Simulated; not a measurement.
**BaMn2Sb2: which magnetic order is lowest**

A self-consistent run ends on one state, which hangs on the start. Several orders of BaMn2Sb2 are therefore started and their energies compared.

Program: an electronic-structure code. Level of theory: PBEsol; plane-wave spin-polarised DFT, collinear, PAW, self-consistent single point; PAW set soft_1. Results are calculated unless marked as measured.

## 1. The starting structure

Symmetry: I4/mmm, No. 139, tetragonal system. The conventional cell has a = 4.530 Å, b = 4.530 Å, c = 12.944 Å, α = 90.00°, β = 90.00°, γ = 90.00°. Nearest to Ba lie 8 Sb at 3.66 Å and 8 Mn at 3.95 Å. Nearest to Mn lie 4 Sb at 2.70 Å and 4 Mn at 3.20 Å and 4 Ba at 3.95 Å. Nearest to Sb lie 4 Mn at 2.70 Å and 1 Sb at 3.53 Å and 4 Ba at 3.66 Å. Farther neighbours are not listed.

## 2. Run 1 (ferro ++)

The density is converged from the given moments; the state reached depends on that start.

All moments start parallel, the simplest order.

Input file input.yaml:

```yaml
crystal:
  lattice:
    - [-2.265153, 2.265153, 6.471912]
    - [2.265153, -2.265153, 6.471912]
    - [2.265153, 2.265153, -6.471912]
  atoms:
    - { symbol: Ba, position: [0.0, 0.0, 0.0] }
    - { symbol: Mn, position: [0.75, 0.25, 0.5], spin: 3.5 }
    - { symbol: Mn, position: [0.25, 0.75, 0.5], spin: 3.5 }
    - { symbol: Sb, position: [0.636233, 0.636233, 0.0] }
    - { symbol: Sb, position: [0.363767, 0.363767, 0.0] }
magnetization:
  spin_polarized: true
kpoints:
  mp_grid: { grid: [12, 12, 12] }
hamiltonian:
  xc: pbesol
  pseudopotentials: { kind: paw, paw: { folder: soft_1 }, xc_functional: pbe }
scf:
  occupations: { method: fermi_dirac, width: 0.1 }
  lower_state_search: "off"
checkpoint:
  write: ground.run
  compress: false
  write_wavefunctions: false
  write_every: 100000
```

Started as:

```sh
$ dft run input.yaml --threads 4 --pin off --max-ram 8192MiB --backend cpu --events-out ev --progress --plain --runs-dir out
```

Numbers of over 12 decimals in the logs are rounded to 6 here.

Output:

```text
basis.fft_grid_basis auto: the FFT boxes are laid along the combinations [[1, 0, 1], [0, 1, 1], [0, 0, 1]] of the cell's own vectors, 4.530, 4.530 and 7.221 Å long. The dense box has 32×32×50 points. Along the cell's own vectors, as sized, it would have 50×50×50, 2.44 times as many. Of the 16 symmetry operations that the crystal satisfies within crystal.symmetry.tolerance (time reversal apart; of a slab, those that k [...]
Engine: dft, aarch64-unknown-linux-gnu
Pseudopotentials: kind: paw
Pseudopotential: Ba, paw, valence charge 10, recommended cutoff 420 eV (normal), soft_1/Ba.paw
Pseudopotential: Mn, paw, valence charge 15, recommended cutoff 420 eV (normal), soft_1/Mn.paw
Pseudopotential: Sb, paw, valence charge 15, recommended cutoff 420 eV (normal), soft_1/Sb.paw
Functional definition: PBEsol
  exchange = pbesol_x
  correlation = pbesol_c
Crystal: 5 atoms, lattice volume = 132.827 Å³
Basis set: ecut = 420 eV, 2573 PW (Γ), FFT grids on a1+a3, a2+a3, a3
Bands: 47, of which v1, the nominal top of the filled ones, is band 35 counted from 1 (34 counted from 0)
Symmetry: 16 space group operations
Space group: I4/mmm (ITA 139), of the structure as read, at distance tolerance 5.1e-5 Å
Magnetic group: BNS 139.531 (UNI 1191), of the structure as read, at distance tolerance 5.1e-5 Å
k-points: 163 of 1728
Non-local potential: Ba, projectors of the file, l = 0: 3, l = 1: 2, l = 2: 2, l = 3: 2
Non-local potential: Mn, projectors of the file, l = 0: 3, l = 1: 2, l = 2: 3, l = 3: 1
Non-local potential: Sb, projectors of the file, l = 0: 2, l = 1: 2, l = 2: 2, l = 3: 1
PAW form: soft (Blöchl's): semilocal exchange-correlation on the pseudo side does not see the compensation charge
PAW frozen core: Ba, regenerated for the run's functional, and the local potential with it (the file was generated under x = pbe(κ = 0.804, μ = 0.219515), c = pbe(β = 0.066725))
PAW frozen core: Mn, regenerated for the run's functional, and the local potential with it (the file was generated under x = pbe(κ = 0.804, μ = 0.219515), c = pbe(β = 0.066725))
PAW frozen core: Sb, regenerated for the run's functional, and the local potential with it (the file was generated under x = pbe(κ = 0.804, μ = 0.219515), c = pbe(β = 0.066725))
PAW one-centre angular grid: Ba, 194 points (default); XC on 64 Gauss nodes
PAW one-centre angular grid: Mn, 590 points (default); XC on 64 Gauss nodes
PAW one-centre angular grid: Sb, 590 points (default); XC on 64 Gauss nodes
Initial density: superposition of atomic densities (chi_scale 0.1, normalization cell, long waves kept (reshape's long-wave potential 0.01 eV rms))
Starting moments: Σ|m| = 7 μB on 2 of 5 sites
Initial wavefunctions: pseudopotential atomic-orbital guess
Functional: x = pbesol(κ = 0.804, μ = 0.123457), c = pbesol(β = 0.046)
SCF iter   1: F=—  HF=-26420.234710 eV  |F-HF|=—  |Δ(HF+E_count)|=         —  Δρ=5.91e-2 (↑4.43e-2 ↓5.91e-2)  dr2=1.92e1  dr2_m=1.16e-1  M=5.904 μB ∫|m|=6.439 μB  β_m=0.30  ethr=3.10e-3  ⟨swp⟩=11.7  Hψ=76979  notcnv=0  defer=18
preconditioner: auto → Kerker (q_TF=auto, 2.452 Å⁻¹)  [metal: Δε(μ)=0.001 eV  Ē_g=7.886 eV  σ=0.100 eV  W_gap=0.00  n_scr=32 (ndim 8)  ℏωp=18.2 eV  f_vac=0.000  D(μ)=5.41/eV (n_scr^D=32)]
spin=Collinear: Kerker preconditioning applied to the charge; magnetization (m = ρ↑ − ρ↓) channel mixes plain (no charge-response kernel on spin).
SCF iter   2: F=—  HF=-26418.568774 eV  |F-HF|=—  |Δ(HF+E_count)|=    1.67e0  Δρ=2.18e-2 (↑1.54e-2 ↓2.18e-2)  dr2=2.57e0  dr2_m=4.97e-2  M=7.085 μB ∫|m|=7.476 μB  β_m=0.30  ethr=3.10e-3  ⟨swp⟩=3.0  Hψ=34538  notcnv=0  defer=488
Mixer restart at iter 2: flushing history
spin-set hold released at iteration 2 (the charge has settled, or the pull on large starting moments outlasts its swing): the magnetisation degrees of freedom join the quasi-Newton model from the next iteration; the mixer history was flushed
SCF iter   3: F=—  HF=-26418.150453 eV  |F-HF|=—  |Δ(HF+E_count)|=   4.18e-1  Δρ=1.39e-2 (↑1.39e-2 ↓9.37e-3)  dr2=1.20e0  dr2_m=4.44e-2  M=7.003 μB ∫|m|=7.425 μB  β_m=0.35  ethr=3.10e-3  ⟨swp⟩=3.1  Hψ=24585  notcnv=0  defer=291
SCF iter   4: F=—  HF=-26417.981735 eV  |F-HF|=—  |Δ(HF+E_count)|=   1.69e-1  Δρ=9.72e-3 (↑8.49e-3 ↓9.72e-3)  dr2=5.41e-1  dr2_m=4.82e-2  M=7.192 μB ∫|m|=7.602 μB  β_m=0.37  ethr=1.71e-3  ⟨swp⟩=2.1  Hψ=18040  notcnv=0  defer=294
SCF iter   5: F=—  HF=-26417.873720 eV  |F-HF|=—  |Δ(HF+E_count)|=   1.08e-1  Δρ=7.44e-3 (↑4.00e-3 ↓7.44e-3)  dr2=1.68e-1  dr2_m=2.59e-2  M=7.411 μB ∫|m|=7.818 μB  β_m=0.73  ethr=7.73e-4  ⟨swp⟩=3.2  Hψ=24878  notcnv=0  defer=302
SCF iter   6: F=—  HF=-26417.847105 eV  |F-HF|=—  |Δ(HF+E_count)|=   2.66e-2  Δρ=1.24e-3 (↑6.98e-4 ↓1.24e-3)  dr2=1.20e-2  dr2_m=1.49e-4  M=7.605 μB ∫|m|=8.010 μB  β_m=0.74  ethr=2.40e-4  ⟨swp⟩=3.2  Hψ=26190  notcnv=0  defer=334
SCF iter   7: F=—  HF=-26417.846096 eV  |F-HF|=—  |Δ(HF+E_count)|=   1.01e-3  Δρ=6.85e-4 (↑3.54e-4 ↓6.85e-4)  dr2=1.39e-3  dr2_m=6.88e-5  M=7.585 μB ∫|m|=7.994 μB  β_m=0.87  ethr=1.71e-5  ⟨swp⟩=1.9  Hψ=17438  notcnv=0  defer=336
SCF iter   8: F=—  HF=-26417.845975 eV  |F-HF|=—  |Δ(HF+E_count)|=   1.21e-4  Δρ=2.76e-4 (↑2.76e-4 ↓1.57e-4)  dr2=3.09e-4  dr2_m=6.54e-6  M=7.581 μB ∫|m|=7.989 μB  β_m=0.93  ethr=1.98e-6  ⟨swp⟩=2.0  Hψ=19665  notcnv=0  defer=336
SCF iter   9: F=—  HF=-26417.845956 eV  |F-HF|=—  |Δ(HF+E_count)|=   1.88e-5  Δρ=6.46e-5 (↑6.46e-5 ↓3.99e-5)  dr2=2.34e-5  dr2_m=6.24e-7  M=7.578 μB ∫|m|=7.986 μB  β_m=0.97  ethr=4.41e-7  ⟨swp⟩=1.3  Hψ=15074  notcnv=0  defer=336
SCF iter  10: F=—  HF=-26417.845954 eV  |F-HF|=—  |Δ(HF+E_count)|=   2.30e-6  Δρ=1.28e-5 (↑9.29e-6 ↓1.28e-5)  dr2=4.63e-7  dr2_m=9.18e-8  M=7.576 μB ∫|m|=7.985 μB  β_m=0.98  ethr=3.34e-8  ⟨swp⟩=2.0  Hψ=19860  notcnv=0  defer=336
SCF iter  11: F=—  HF=-26417.845954 eV  |F-HF|=—  |Δ(HF+E_count)|=   6.48e-9  Δρ=5.41e-6 (↑2.68e-6 ↓5.41e-6)  dr2=1.32e-7  dr2_m=4.17e-9  M=7.576 μB ∫|m|=7.984 μB  β_m=0.99  ethr=1.43e-10  ⟨swp⟩=3.0  Hψ=33375  notcnv=0
SCF iter  12: F=-26417.845954 eV  HF=-26417.845954 eV  |F-HF|=1.13e-8  |Δ(HF+E_count)|=   1.20e-8  Δρ=1.43e-6 (↑1.43e-6 ↓1.04e-6)  dr2=1.41e-8  dr2_m=8.97e-11  M=7.576 μB ∫|m|=7.984 μB  ethr=1.43e-10  ⟨swp⟩=2.3  Hψ=28462  notcnv=0
SCF 1 converged in 12 iterations: F = -26417.845954 eV  dr2 = 1.41e-8
  greatest PAW one-centre occupation: 1.000 electrons in one spin orbital (limit 2), on the Mn atom at site 2 (counted from 0), in its partial waves of l = 0
SCF converged after 12 iterations
Magnetization: 7.5762 μB (38.7881 up, 31.2119 down)
Absolute magnetization: 7.9932 μB (∫|ρ↑−ρ↓|, with the PAW one-centre terms)
Spin contamination: 0.2893 ħ² per cell (⟨S²⟩ above its minimum at these occupations)
Per-site moments (μB) at R_I (Å): [(0.041961, 1.508382), (3.568087, 1.114469), (3.568087, 1.114469), (-0.053072, 1.114469), (-0.053072, 1.114469)]
Free energy (F): -26417.845954 eV
Harris-Foulkes:  -26417.845954 eV  (|F-HF|=1.13e-8)
Internal energy: -26417.701274 eV  (E = F + TS)
E sigma→0 (E₀):  -26417.773614 eV
Entropy (-TS):   -0.144680 eV (-28.936 meV/atom)
Fermi energy:    10.642817 eV
--- Per-component energies (eV) ---
  E_band       = -943.282106
  E_kinetic    = 1117.712249
  E_local      = -9836.970739  (includes V_loc(G=0)·N_el)
  E_nonlocal   = 1813.789464
  E_hartree    = 4010.705956
  E_xc         = -604.654355
  E_vxc        = -581.701166  (∫ρ·V_xc dr)
  E_paw        = -16654.879799  (= ΣΔE_a)
  E_vpaw       = -1477.512848  (= ΣTr[D̂ρ^β])
  E_aug_tail   = 0.000451  (compensation charges beyond the density's cutoff)
  E_ewald      = -6264.558950
  E_core_change = 1.154449  (= ΣΔE_core)
  E_smearing   = -0.144680  (= −TS)
  E_closure    = -0.000000  (closes the sum)
  Σ components = -26417.845954   (vs F -26417.845954, Δ=0.00e0)
```

Elapsed: 40 s, on 4 threads of Arm Neoverse V1, shared host; peak memory 1.4 GiB; 2.5 min of CPU time.

Site moment by atom:

```
atom  site moment (μB)
 Ba1              0.04
 Mn2              3.57
 Mn3              3.57
 Sb4             -0.05
 Sb5             -0.05
```

The run ends ferromagnetic, with moments up to 3.57 μB.

## 3. Run 2 (antiferro +−)

Now an order with opposed moments, at the same cutoff and smearing.

Changes to input.yaml since step 2:

```diff
@@ -8,3 +8,3 @@
     - { symbol: Mn, position: [0.75, 0.25, 0.5], spin: 3.5 }
-    - { symbol: Mn, position: [0.25, 0.75, 0.5], spin: 3.5 }
+    - { symbol: Mn, position: [0.25, 0.75, 0.5], spin: -3.5 }
     - { symbol: Sb, position: [0.636233, 0.636233, 0.0] }
```

Output:

```text
[...]
Crystal: 5 atoms, lattice volume = 132.827 Å³
Basis set: ecut = 420 eV, 2573 PW (Γ), FFT grids on a1+a3, a2+a3, a3
Bands: 47, of which v1, the nominal top of the filled ones, is band 35 counted from 1 (34 counted from 0)
Symmetry: 8 space group operations
[...]
k-points: 163 of 1728 (time reversal used)
[...]
Starting moments: Σ|m| = 7 μB on 2 of 5 sites
Starting magnetic order: antiferromagnet; an inversion exchanges its spin sublattices: spin-degenerate at every k-point
[...]
SCF iter   1: F=—  HF=-26420.332180 eV  |F-HF|=—  |Δ(HF+E_count)|=         —  Δρ=5.15e-2 (↑5.15e-2 ↓5.15e-2)  dr2=1.85e1  dr2_m=1.11e-1  M=-0.000 μB ∫|m|=6.509 μB  β_m=0.30  ethr=3.10e-3  ⟨swp⟩=11.1  Hψ=77043  notcnv=0  defer=199
[...]
SCF iter  14: F=-26418.260856 eV  HF=-26418.260856 eV  |F-HF|=3.41e-9  |Δ(HF+E_count)|=   1.00e-8  Δρ=9.14e-7 (↑9.14e-7 ↓7.98e-7)  dr2=3.44e-9  dr2_m=1.20e-10  M=-0.000 μB ∫|m|=8.141 μB  ethr=1.43e-10  ⟨swp⟩=2.0  Hψ=27891  notcnv=0
SCF 1 converged in 14 iterations: F = -26418.260856 eV  dr2 = 3.44e-9
[...]
SCF converged after 14 iterations
Magnetization: -0.0000 μB (35.0000 up, 35.0000 down)
Absolute magnetization: 8.1483 μB (∫|ρ↑−ρ↓|, with the PAW one-centre terms)
[...]
Per-site moments (μB) at R_I (Å): [(2.8599816902741064e-7, 1.508382), (3.642467, 1.114469), (-3.642472, 1.114469), (8.411224317147415e-7, 1.114469), (8.411224315849107e-7, 1.114469)]
Free energy (F): -26418.260856 eV
[...]
Internal energy: -26418.217435 eV  (E = F + TS)
E sigma→0 (E₀):  -26418.239145 eV
Entropy (-TS):   -0.043422 eV (-8.684 meV/atom)
Fermi energy:    10.696463 eV
[...]
```

The job ended after 72 s (4 threads; peak memory 1.5 GiB; 4.8 min of CPU time).

Site moment by atom:

```
atom  site moment (μB)
 Ba1              0.00
 Mn2              3.64
 Mn3             -3.64
 Sb4              0.00
 Sb5              0.00
```

The run ends antiferromagnetic, with moments up to 3.64 μB, 83.0 meV an atom below the first run in free energy.

## 4. Start 3: antiferro q=(1/2,1/2,1/2) +−+−

Wavevectors q are in fractions of the reciprocal vectors of the first cell as typed.

The cell is doubled to 10 atoms to hold this order.

input.yaml, the sections that differ from step 3:

```yaml
crystal:
  lattice:
    - [-4.530306, 4.530306, 12.943824]
    - [0.0, 0.0, 12.943824]
    - [0.0, 4.530306, 0.0]
  atoms:
    - { symbol: Ba, position: [0.0, 0.0, 0.0] }
    - { symbol: Ba, position: [0.5, 0.0, 0.0] }
    - { symbol: Mn, position: [0.0, 0.25, 0.5], spin: 3.5 }
    - { symbol: Mn, position: [0.5, 0.25, 0.5], spin: -3.5 }
    - { symbol: Mn, position: [0.5, 0.75, 0.5], spin: 3.5 }
    - { symbol: Mn, position: [0.0, 0.75, 0.5], spin: -3.5 }
    - { symbol: Sb, position: [0.0, 0.636233, 0.0] }
    - { symbol: Sb, position: [0.5, 0.636233, 0.0] }
    - { symbol: Sb, position: [0.0, 0.363767, 0.0] }
    - { symbol: Sb, position: [0.5, 0.363767, 0.0] }
kpoints:
  mp_grid: { grid: [6, 12, 12] }
# magnetization, hamiltonian, scf, checkpoint: as in step 3
```

Output:

```text
[...]
Crystal: 10 atoms, lattice volume = 265.655 Å³
Basis set: ecut = 420 eV, 5195 PW (Γ), FFT grids on a1−a2−a3, a2, a3
Bands: 93, of which v1, the nominal top of the filled ones, is band 70 counted from 1 (69 counted from 0)
Symmetry: 16 space group operations
[...]
k-points: 100 of 864
[...]
Starting moments: Σ|m| = 14 μB on 4 of 10 sites
[...]
Free energy (F): -52835.600445 eV
[...]
Internal energy: -52835.291983 eV  (E = F + TS)
E sigma→0 (E₀):  -52835.446214 eV
Entropy (-TS):   -0.308461 eV (-30.846 meV/atom)
Fermi energy:    10.593276 eV
[...]
[key lines of the parts left out:]
SCF converged after 12 iterations
Magnetization: 0.0000 μB (70.0000 up, 70.0000 down)
```

It took 56 s on 4 threads; peak memory 2.8 GiB.

Site moment by atom:

```
atom  site moment (μB)
 Ba1              0.00
 Ba2              0.00
 Mn3              3.57
 Mn4             -3.57
 Mn5              3.57
 Mn6             -3.57
 Sb7              0.05
 Sb8             -0.05
 Sb9             -0.05
Sb10              0.05
```

The run ends antiferromagnetic, with moments up to 3.57 μB, 9.15 meV an atom above the first run in free energy.

(Continued in part 2 of 2.)

[Logs and program files are shortened in this print: banners, set-up blocks, solver, clock and traceback lines can be left out without a mark of their own.]

[Logs are printed without paths, hosts, clocks, repeated set-up lines and the standing remarks that a program may print on its own settings, such as how far it seeks lower states.]

[Hosts, paths, dates, database ids (printed as entryN), source tags and the programs' standing remarks are cut or masked in the printed files.]

[Where a cell is said to come from a database of computed structures, the database is the Materials Project.]
